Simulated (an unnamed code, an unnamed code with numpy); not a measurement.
# ZnSe (Stilleite): band edges against volume, part 3 of 3

How do the gap and the masses of ZnSe (Stilleite) follow its volume?

unnamed code; DFT r2SCAN, spin-orbit coupling, plane waves, PAW; PAW set soft_1.

So far, gap on the ground-state mesh (eV): step 2 (tight relaxation) 1.74; step 10 (band edges, V/V0 = 0.96) 1.92; step 12 (band edges, V/V0 = 1.04) 1.57; step 16 (band edges, V/V0 = 1.06) 1.50; step 18 (band edges, V/V0 = 0.91) 2.15.

**19. Cell, V/V0 = 0.88**

The cell differs from the one that the last finished run ended in (a 3.883 → 3.840 Å, b 3.883 → 3.840 Å, c 3.883 → 3.840 Å).

Input file input.yaml:

```yaml
crystal:
  lattice:
    - [0.0, 2.7152375425, 2.7152375425]
    - [2.7152375425, 0.0, 2.7152375425]
    - [2.7152375425, 2.7152375425, 0.0]
  atoms:
    - { symbol: Zn, position: [0.0, 0.0, 0.0] }
    - { symbol: Se, position: [0.75, 0.75, 0.75] }
kpoints:
  mp_grid: { grid: [6, 6, 6] }
hamiltonian:
  xc: r2scan
  pseudopotentials: { kind: paw_fr, paw: { folder: soft_1 } }
scf:
  occupations: { method: gaussian, width: 0.02 }
output:
  forces: true
  stress: true
  eigenvalues: true
magnetization:
  noncollinear: true
  spin_orbit: true
```

Launch:

```console
> dft run input.yaml --threads 4 --pin off --max-ram 9216MiB --backend cpu --events-out ev --progress --plain --runs-dir out
```

Numbers of over 12 decimals in the logs are rounded to 6 here.

Log:

```text
[...]
Crystal: 2 atoms, lattice volume = 40.036 Å³
Basis set: ecut = 500 eV, 965 PW (Γ), exchange–correlation on 120×120×120 points (64 copies of the dense FFT grid, shifted against one another)
Bands: 36, of which v1, the nominal top of the filled ones, is band 28 counted from 1 (27 counted from 0)
[...]
k-point 1: bands = [... 24 lower, 7.6570, 7.6570, 7.8833, 7.8988, 11.6407, 11.6407, 14.6268, 14.6268, ... 4 higher]
  k-point 2: bands = [... 24 lower, 7.1183, 7.1183, 7.3386, 7.3538, 11.5553, 11.5553, 15.0223, 15.0223, ... 4 higher]
  k-point 15: bands = [... 24 lower, 4.7348, 4.8463, 4.9163, 4.9255, 12.8127, 12.8344, 13.5617, 13.6392, ... 4 higher]
[key lines of the parts left out:]
SCF converged after 7 iterations
Magnetization: |M| = 0.0000 μB,  M = (+0.0000, +0.0000, +0.0000) μB
Free energy (F): -8799.827637 eV
Fermi energy:    9.372910 eV
P = ⅓ Tr σ = 11.0101 GPa (110.101 kbar)
```

Wall time 18 s (4 threads of Intel Xeon at 2.50GHz (Skylake/Cascade Lake), shared host); peak memory 0.66 GiB; 30 s of CPU time.

The pressure is 11.01 GPa.

The run ends at a pressure of 11.01 GPa.

**20. Band edges, V/V0 = 0.88**

input.yaml, the sections that differ from step 19:

```yaml
scf:
  occupations: { method: gaussian, width: 0.01 }
  n_extra_bands: 16
output:
  eigenvalues: true
  eigenstates:
    kpoints:
      - [0.0, 0.0, 0.0]
      - [0.0, 0.003457148, 0.003457148]
      - [0.003457148, 0.0, 0.003457148]
      - [0.003457148, 0.003457148, 0.0]
      - [0.002444573, 0.002444573, 0.004889145]
      - [-0.002444573, 0.002444573, 0.0]
      - [0.002444573, 0.004889145, 0.002444573]
      - [-0.002444573, 0.0, 0.002444573]
      [... 98 more points cut here ...]
checkpoint:
  read: start.run
  write: ck
  compress: false
  write_wavefunctions: false
  write_every: 100000
# crystal, kpoints, hamiltonian, magnetization: as in step 19
```

Log:

```text
[...]
Crystal: 2 atoms, lattice volume = 40.036 Å³
Basis set: ecut = 500 eV, 965 PW (Γ), exchange–correlation on 120×120×120 points (64 copies of the dense FFT grid, shifted against one another)
Bands: 44, of which v1, the nominal top of the filled ones, is band 28 counted from 1 (27 counted from 0)
Symmetry: 24 space group operations + 24 with time reversal
[...]
k-point 0: bands = [... 24 lower, 8.2193, 8.2193, 8.2193, 8.2193, 10.5268, 10.5268, 14.2307, 14.2307, ... 12 higher]
  k-point 1: bands = [... 24 lower, 7.6572, 7.6572, 7.8836, 7.8991, 11.6408, 11.6408, 14.6270, 14.6270, ... 12 higher]
  k-point 2: bands = [... 24 lower, 7.1185, 7.1185, 7.3388, 7.3540, 11.5554, 11.5554, 15.0225, 15.0225, ... 12 higher]
  k-point 15: bands = [... 24 lower, 4.7350, 4.8465, 4.9165, 4.9257, 12.8128, 12.8345, 13.5619, 13.6393, ... 12 higher]
[key lines of the parts left out:]
SCF converged after 3 iterations
Magnetization: |M| = 0.0000 μB,  M = (+0.0000, +0.0000, +0.0000) μB
Free energy (F): -8799.827637 eV
Fermi energy:    9.373062 eV
```

Elapsed: 37 s, on 4 threads; peak memory 0.69 GiB; 1.8 min of CPU time.

Principal masses from central differences at 0.008 and 0.03 1/Å; none where several bands meet, where no mass tensor could be fitted or where the gap at the point is too small for a parabola. Band extrema:

```tsv
band	point	k1	k2	k3	valleys in the zone	degeneracy	E - E_VBM (eV)	direct gap there (eV)	m1 (m_e)	m2 (m_e)	m3 (m_e)	DOS mass of one valley (m_e)	conductivity mass (m_e)	non-parabolicity (1/eV)
conduction	Γ	0	0	0	1	2	2.308	2.308	0.141	0.141	0.141	0.141	0.141	-
valence	Γ	0	0	0	1	4	0	2.308	-	-	-	-	-	-
```

The gap is 2.308 eV, +569 meV against the first member of the series.

**21. The series**

This step: DFT r2SCAN, spin-orbit coupling, plane waves, PAW; PAW set soft_1 (unnamed code with numpy post-processing).

Volume imposed; symmetry fixes shape and sites; hole masses are thermal values and scatter by a few per cent. Series, by row:

```tsv
V/V0	strain of the first free axis	strain of the second free axis	pressure (GPa)	volume (Å³/atom)	gap (eV)	VBM	CBM	electron conductivity mass (m_e)	hole conductivity mass (m_e)	next valence level below the top (eV)
0.88	-	-	11.01	20.02	2.308	Γ	Γ	0.141	0.604	0.3771
0.91	-	-	7.54	20.7	2.154	Γ	Γ	0.137	0.633	0.3755
0.94	-	-	4.61	21.38	2.009	Γ	Γ	0.132	0.656	0.3742
0.96	-	-	2.9	21.84	1.915	Γ	Γ	0.129	0.675	0.3734
0.98	-	-	1.37	22.29	1.826	Γ	Γ	0.126	0.693	0.3727
1	-	-	-0.01	22.75	1.739	Γ	Γ	0.123	0.726	0.3721
1.02	-	-	-1.24	23.2	1.655	Γ	Γ	0.12	0.743	0.3715
1.04	-	-	-2.35	23.66	1.574	Γ	Γ	0.116	0.762	0.3709
1.06	-	-	-3.35	24.11	1.495	Γ	Γ	0.113	0.781	0.3704
```

**22. Outcome**

| Quantity | Value |
| --- | --- |
| V/V0 = 0.88 | gap 2.308 eV, electron conductivity mass 0.141 mₑ, pressure 11.0 GPa |
| V/V0 = 0.91 | gap 2.154 eV, electron conductivity mass 0.137 mₑ, pressure 7.5 GPa |
| V/V0 = 0.94 | gap 2.009 eV, electron conductivity mass 0.132 mₑ, pressure 4.6 GPa |
| V/V0 = 0.96 | gap 1.915 eV, electron conductivity mass 0.129 mₑ, pressure 2.9 GPa |
| V/V0 = 0.98 | gap 1.826 eV, electron conductivity mass 0.126 mₑ, pressure 1.4 GPa |
| V/V0 = 1 | gap 1.739 eV, electron conductivity mass 0.123 mₑ, pressure 0.0 GPa |
| V/V0 = 1.02 | gap 1.655 eV, electron conductivity mass 0.12 mₑ, pressure -1.2 GPa |
| V/V0 = 1.04 | gap 1.574 eV, electron conductivity mass 0.116 mₑ, pressure -2.4 GPa |
| V/V0 = 1.06 | gap 1.495 eV, electron conductivity mass 0.113 mₑ, pressure -3.4 GPa |

**Reading.** A parabola through the 5 volumes nearest rest with the conduction minimum at Γ gives dE_g/dlnV = -4.27 eV at V/V0 = 1, and the pressures give a bulk modulus of 65 GPa there, so the gap moves by 65 meV/GPa. The structure type is kept, and no dislocations or phase changes relieve the strain. Masses in the series are curvatures where the edge is a single band and thermal averages where it is degenerate or crowded, so they are not all alike in kind. Semilocal functionals usually give gaps that are too small, and light masses that are too light along with them. The PAW files were made for PBE, whichever functional acts on the valence electrons.

[Launcher and loader lines and one remark on files are left out of these logs.]

[Logs are printed without paths, hosts, clocks, repeated set-up lines and the standing remarks that a program may print on its own settings, such as how far it seeks lower states.]

[Hosts, paths, dates, database ids (printed as entryN), source tags and the programs' standing remarks are cut or masked in the printed files.]
